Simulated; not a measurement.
Planning a GW calculation on GeSe (Pnma).

The database entry behind the starting cell differs from later determinations by our own check (about 0.3 % short), so it need not match the best structure at ambient conditions.

```xyz
8
Lattice="10.7900 0.0000 0.0000 0.0000 3.8200 0.0000 0.0000 0.0000 4.3800" Properties=species:S:1:pos:R:3 pbc="T T T"
Ge    1.3056    2.8650    3.9157
Ge    6.7006    2.8650    2.6543
Ge    4.0894    0.9550    1.7257
Ge    9.4844    0.9550    0.4643
Se    9.1931    2.8650    2.1769
Se    3.7981    2.8650    0.0131
Se    6.9919    0.9550    4.3669
Se    1.5969    0.9550    2.2031
```

The cell and positions come from the Crystallography Open Database and are kept as given unless a step says otherwise. PAW set soft_2, made with PBE.

Runs so far (start PBE, default PAW files, 2×4×4 mesh). Times are wall times on 1 × NVIDIA H100 80GB HBM3 (shared by 3 runs) with 3 threads of AMD EPYC 7R13 (Zen 3), shared host, good to a factor of about two.

| bands summed | cutoff (eV) | gap on the mesh (eV) | time |
| --- | --- | --- | --- |
| 250 | 60 | 0.975 | 12 s |
| 598 | 120 | 1.107 | 24 s |

Question: What should the next rung give, with 1219 bands and screening to 200 eV, and where is the limit?

The error falls about as one over the bands when the cutoff rises with them. A line through the two highest rungs given predicts 1.155 eV; the run gave 1.172 eV, close to it. The two highest rungs put the limit near 1.235 eV, the pair below near 1.201 eV; their difference is a rough measure of what is unsettled in bands and cutoff; the mesh is a separate error.

Gaps are over the mesh's points; an edge off the mesh would be missed. Limits: not at the basis limit; no spin-orbit coupling; coarse k mesh.

[Paths, hosts, dates, memory and timing lines, banners, echoed tables and standing remarks are left out of the program output.]

[Logs are printed without paths, hosts, clocks, repeated set-up lines and the standing remarks that a program may print on its own settings, such as how far it seeks lower states.]

[Runs of the session that timed out or met a known fault of the program may be left out.]

[Cells called generated may have been cut or substituted from an entry of the Crystallography Open Database or the Materials Project.]

[Hosts, paths, dates, database ids (printed as entryN), source tags and the programs' standing remarks are cut or masked in the printed files.]
